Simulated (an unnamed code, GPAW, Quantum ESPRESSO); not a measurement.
## Angle-resolved view of monolayer T-CdI2

How far below the vacuum do the levels of monolayer T-CdI2 lie, and where along the normal do they sit?

Main program and level: unnamed code, Quantum ESPRESSO 7.5 and GPAW 26.7.0; DFT, PBEsol, plane-wave PAW, default files, scalar-relativistic, in the first sound run; inputs show where later runs differ.

Report form: the programs' logs are mostly left out.

### 1. Starting point

The structure is trigonal, space group P-3m1 (No. 164). The conventional cell has a = 4.286 Å, b = 4.286 Å, c = 29.107 Å, α = 90.00°, β = 90.00°, γ = 120.00°. Nearest to I lie 3 Cd at 3.01 Å. I has 3 Cd at 3.02 Å nearest. Nearest to Cd lie 6 I at 3.01 Å. Nearest to Cd lie 6 I at 3.01 to 3.02 Å. Farther neighbours and most contacts between anions are not listed.

### 2. The crystal that the slab is cut from

The crystal itself, as given and without relaxation, is the reference for what the surface changes.

Contents of input.yaml:

```yaml
crystal:
  lattice:
    - [4.2862280072, 0.0, 0.0]
    - [-2.1431140036, 3.7119823406, 0.0]
    - [0.0, 0.0, 29.10699078]
  atoms:
    - { symbol: I, position: [0.3333333333, 0.6666666667, 0.05889746] }
    - { symbol: I, position: [0.6666666667, 0.3333333333, 0.19086636] }
    - { symbol: I, position: [0.6666666667, 0.3333333333, 0.94110254] }
    - { symbol: I, position: [0.3333333333, 0.6666666667, 0.80913364] }
    - { symbol: I, position: [0.3333333333, 0.6666666667, 0.55890246] }
    - { symbol: I, position: [0.0, 0.0, 0.69083059] }
    - { symbol: I, position: [0.6666666667, 0.3333333333, 0.44109754] }
    - { symbol: I, position: [0.0, 0.0, 0.30916941] }
    - { symbol: Cd, position: [0.0, 0.0, 0.5] }
    - { symbol: Cd, position: [0.3333333333, 0.6666666667, 0.25005341] }
    - { symbol: Cd, position: [0.6666666667, 0.3333333333, 0.74994659] }
    - { symbol: Cd, position: [0.0, 0.0, 0.0] }
kpoints:
  mp_grid: { grid: [6, 6, 1] }
scf:
  occupations: { method: fermi_dirac, width: 0.02 }
  n_extra_bands: 23
hamiltonian:
  xc: pbesol
  pseudopotentials: { kind: paw }
output:
  forces: true
  stress: true
  efg: { contact_densities: true }
  dos:
    projected: true
    de: 0.05
    e_range: [-30, 12]
    nscf_kmesh: { grid: [12, 12, 2] }
```

Launch:

```sh
> dft run input.yaml --threads 4 --pin off --max-ram 12288MiB --backend cpu --events-out ev --progress --plain --runs-dir out
```

Run time: 35 s. Hardware: 4 threads of Intel Xeon Platinum 8488C (Sapphire Rapids), shared host; peak memory 2.1 GiB; 1.9 min of CPU time.

Numbers from this step:

| Item | Value |
| --- | --- |
| free energy | -92201.2177 eV |
| Fermi energy | 6.253 eV |
| symmetry operations | 12 |
| pressure | -1.226 GPa |
| gap on the k-mesh | 2.274 eV |
| zero of energy | valence-band maximum |
| share of occupied states in no projected shell | 0.0094 of the occupied states in the window |

This run's widths, added to any smearing of the DOS itself: Gaussian 0.35 eV, Lorentzian 0.05 eV plus 0.03 an eV of depth. Table of intensity by binding energy, zero at the valence-band maximum; values in % of the maximum within 13 eV:

```tsv
binding energy (eV)	21.2 eV	100 eV	150 eV	1486.7 eV	9251.7 eV
-1.0	0.670	0.109	0.219	0.143	0.433
-0.5	1.59	0.197	0.448	0.283	0.953
0.0	37.5	3.43	9.16	5.56	21.1
0.5	93.3	8.37	22.7	13.7	52.4
1.0	48.9	4.28	11.9	7.05	27.7
1.5	63.6	5.47	15.4	9.09	36.1
2.0	35.8	3.20	8.80	5.23	20.5
2.5	33.8	3.04	8.35	4.95	19.4
3.0	12.3	1.62	4.13	2.21	9.29
3.5	28.1	4.61	11.8	5.66	26.6
4.0	6.30	1.23	2.76	1.46	5.78
4.5	1.23	0.544	0.782	0.579	1.13
5.0	0.920	0.674	0.806	0.690	0.865
5.5	1.06	1.04	1.14	1.05	0.996
6.0	1.72	1.97	2.06	1.97	1.55
6.5	4.51	5.54	5.64	5.54	3.83
7.0	36.7	46.1	46.3	46.1	29.7
7.5	56.0	69.7	69.7	69.7	44.0
8.0	6.31	7.84	7.98	7.84	5.42
8.5	1.91	2.42	2.61	2.40	2.18
9.0	0.946	1.29	1.55	1.26	1.75
9.5	0.573	0.930	1.35	0.880	2.07
10.0	0.389	0.938	1.71	0.842	3.32
10.5	-	1.57	3.49	1.32	7.77
11.0	-	6.78	16.8	5.51	39.5
11.5	-	15.4	38.8	12.4	92.0
12.0	-	4.19	10.5	3.39	24.8
12.5	-	1.09	2.60	0.898	5.99
13.0	-	0.517	1.17	0.435	2.61
```

Maxima picked by a test of local sharpness, so broad peaks and shoulders can be missing; peaks within 0.45 eV of a curve's cut are left out. Valence peaks, by row:

```tsv
photon energy (eV)	binding energy (eV)	height (% of the maximum within 13 eV)	main shell	its share (%)
21.2	7.29	79.83	Cd 4d	95.5
21.2	3.54	28.69	I 5p	98.59
21.2	2.49	34.02	I 5p	99.13
21.2	1.44	64.23	I 5p	99.4
21.2	0.3405	100	I 5p	99.16
100	11.39	16.76	I 5s	93.4
100	7.29	100	Cd 4d	99.21
100	3.54	4.699	I 5p	48.3
100	1.44	5.511	I 5p	92.96
100	0.3405	9.012	I 5p	88.29
150	11.39	42.14	I 5s	96.76
150	7.29	100	Cd 4d	97.85
150	3.54	12.08	I 5p	54.74
150	2.49	8.409	I 5p	93.77
150	1.44	15.51	I 5p	96.25
150	0.3405	24.3	I 5p	95.39
1487	11.39	13.53	I 5s	91.95
1487	7.29	100	Cd 4d	99.11
1487	3.54	5.775	I 5p	67.34
1487	2.49	4.988	I 5p	92.98
1487	1.44	9.166	I 5p	95.77
1487	0.3405	14.69	I 5p	92.82
9252	11.39	100	I 5s	98.48
9252	7.29	63.16	Cd 4d	91.83
9252	3.54	27.1	I 5p	58.11
9252	2.49	19.53	I 5p	96.15
9252	1.44	36.4	I 5p	97.68
9252	0.3405	56.08	I 5p	98.46
```

Recipe: projected DOS times atomic cross section and asymmetry factor (unpolarised light, 90° from the beam), occupied states only, Fermi edge at 300 K, a Lorentzian width of 0.05 eV growing by 0.03 eV per eV of binding energy, and a resolution of 0.35 eV. Curves are cut 10 eV under the photon energy, above any shell that the free atom's threshold puts out of reach, or at the lower edge of the window: 10.3 eV at 21.2 eV, 13.4 eV at 100 eV, 13.4 eV at 150 eV, 13.4 eV at 1486.7 eV and 13.4 eV at 9251.7 eV. Matrix elements of the solid and inelastic losses aren't modelled, nor non-dipole terms, which matter above 3 keV.

How the area divides among the shells (%):

```tsv
shell	21.2 eV	100 eV	150 eV	1486.7 eV	9251.7 eV
I 5s	0.0	14.6	25.1	10.9	38.5
I 5p	76.7	14.2	27.2	22.8	41.3
Cd 5s	0.0	1.3	2.2	0.9	3.0
Cd 4d	23.1	69.8	45.4	65.3	17.1
```

### 3. Relaxing the atoms

System of this step: CdI2. The cell holds 3 atoms: 2 I and 1 Cd. Its edges and angles: a = 4.286 Å, b = 4.286 Å, c = 18.443 Å, α = 90.0°, β = 90.0°, γ = 120.0°. It derives from CdI2. How the cell was made: sheets cut from a layered crystal; 1 sheet. Regions: L1, 1 atom (1 I); L2, 1 atom (1 Cd); L3, 1 atom (1 I). Vacuum lies along c.

The cut or typed positions aren't at rest, and spectra shift with geometry, so the relaxation comes first. A dispersion term is on.

Contents of input.yaml:

```yaml
crystal:
  lattice:
    - [4.286228007, 0.0, 0.0]
    - [-2.143114004, 3.711982341, 0.0]
    - [0.0, 0.0, 18.4434457856]
  atoms:
    - { symbol: I, position: [0.0, 0.0, 0.593351476] }
    - { symbol: Cd, position: [0.333333333, 0.666666667, 0.500056065] }
    - { symbol: I, position: [0.666666667, 0.333333333, 0.406648524] }
kpoints:
  mp_grid: { grid: [6, 6, 1] }
scf:
  occupations: { method: fermi_dirac, width: 0.02 }
  n_extra_bands: 8
hamiltonian:
  xc: pbesol
  pseudopotentials: { kind: paw }
  dispersion: d3bj
output:
  forces: true
  write_potential: true
  volumetric_format: []
relax:
  f_tol: 0.03
  max_steps: 45
```

It took 4.4 s on 4 threads; peak memory 0.73 GiB.

The steps of the relaxation:

```tsv
step	energy less that of the first step (eV)	largest force component (eV/Å)
1	0.0000	0.2806
2	-0.0096	0.1878
3	-0.0163	0.0156
4	-0.0163	0.0152
```

Forces are held to the 6 operations that the run works with; a distortion that breaks them can't arise in this run.

The atoms that moved most (Å):

```tsv
atom	dx	dy	dz	length
I3	0.000	0.000	0.055	0.055
I1	0.000	0.000	-0.054	0.054
```

The relaxed structure:

```xyz
3
Lattice="4.2862 0.0000 0.0000 -2.1431 3.7120 0.0000 0.0000 0.0000 18.4434" Properties=species:S:1:pos:R:3
I     0.0000    0.0000   10.8890
Cd    0.0000    2.4747    9.2221
I     2.1431    1.2373    7.5552
```

This step gave:

```
free energy                                                         : -23050.9042 eV
Fermi energy                                                        : -0.6051 eV
symmetry operations                                                 : 6
gap on the k-mesh                                                   : 2.539 eV
ionisation potential, upper face                                    : 6.412 eV
upper vacuum level less the lowest empty level (Kohn–Sham affinity) : 3.873 eV
ionisation potential, lower face                                    : 6.412 eV
```

The relaxation ends 5.4 meV an atom lower, with a largest force component of 0.015 eV/Å.

(Part 1 of 3 ends here.)

[Logs are printed without paths, hosts, clocks, repeated set-up lines and the standing remarks that a program may print on its own settings, such as how far it seeks lower states.]

[Hosts, paths, dates, database ids (printed as entryN), source tags and the programs' standing remarks are cut or masked in the printed files.]

[Maps of the electrostatic potential energy from the unnamed code leave out the sawtooth potential of an applied field or a dipole correction, so their vacuum need not be flat; work functions include it.]
